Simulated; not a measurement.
Consider GdCo2Pb2, space group I4/mmm.

Symmetry: I4/mmm, No. 139, tetragonal system. Conventional cell: a = 4.460 Å, b = 4.460 Å, c = 10.879 Å, α = 90.00°, β = 90.00°, γ = 90.00°. Nearest to Gd lie 8 Pb at 3.48 Å and 8 Co at 3.52 Å. Nearest to Co lie 4 Pb at 2.55 Å and 4 Co at 3.15 Å and 4 Gd at 3.52 Å. Nearest to Pb lie 4 Co at 2.55 Å and 1 Pb at 2.96 Å and 4 Gd at 3.48 Å. Relaxed from a cell built as: invented: GdCo2Si2 (I4/mmm) with Pb for Si. Farther neighbours are not listed.

```
Gd Co Pb
1.0
    -2.23013    2.23013    5.43959
     2.23013   -2.23013    5.43959
     2.23013    2.23013   -5.43959
Gd Co Pb
1 2 2
Direct
  0.00000 0.00000 0.00000
  0.25000 0.75000 0.50000
  0.75000 0.25000 0.50000
  0.36407 0.36407 0.00000
  0.63593 0.63593 0.00000
```

Level of theory: PBE with U = 6 eV on Gd f; plane-wave spin-polarised DFT, collinear, default PAW files, self-consistent single point. Run with cutoff 420 eV, 14×14×14 k-mesh, Fermi-Dirac occupations, smearing width 0.05 eV, search for lower states off, initial order ferro +++, supercell matrix ([1, 0, 0], [0, 1, 0], [0, 0, 1]), start orbitals atoms, starting moments 7 2 2 0 0 μB. The run is spin-polarised. Functional: PBE with U = 6 eV on Gd f. The program's own search for lower states was off in the run that this rests on. The 4f shell is half filled, so it carries no orbital moment to first order.

Q: What does the calculation give for the site moment?

By Hund's rule a half-filled 4f shell holds seven parallel spins, so Gd carries about 7 μB. The site moments add up to 8.79 μB, near the cell's 8.84 μB; the rest lies between the atoms. Symmetry leaves 3 kinds of site among the 5 atoms, and equivalent atoms carry values of equal size. Of the site moment by atom, the largest in size is 7.18 μB, on Gd1.

Site moment by atom:

| atom | site moment (μB) |
| --- | --- |
| Gd1 | 7.18 |
| Co2 | 0.82 |
| Co3 | 0.82 |
| Pb4 | -0.02 |
| Pb5 | -0.02 |

The run (SCF, PBE+U, spin-polarised, GdCo2Pb2, 5 atoms, k-mesh 14×14×14, cutoff 420 eV) took 2.1 min on 2 threads of Arm Neoverse V2, shared host.

[Logs and program files are shortened in this print: banners, set-up blocks, solver, clock and traceback lines can be left out without a mark of their own.]

[Logs are printed without paths, hosts, clocks, repeated set-up lines and the standing remarks that a program may print on its own settings, such as how far it seeks lower states.]

[Hosts, paths, dates, database ids (printed as entryN), source tags and the programs' standing remarks are cut or masked in the printed files.]

[Where a cell is said to come from a database of computed structures, the database is the Materials Project.]
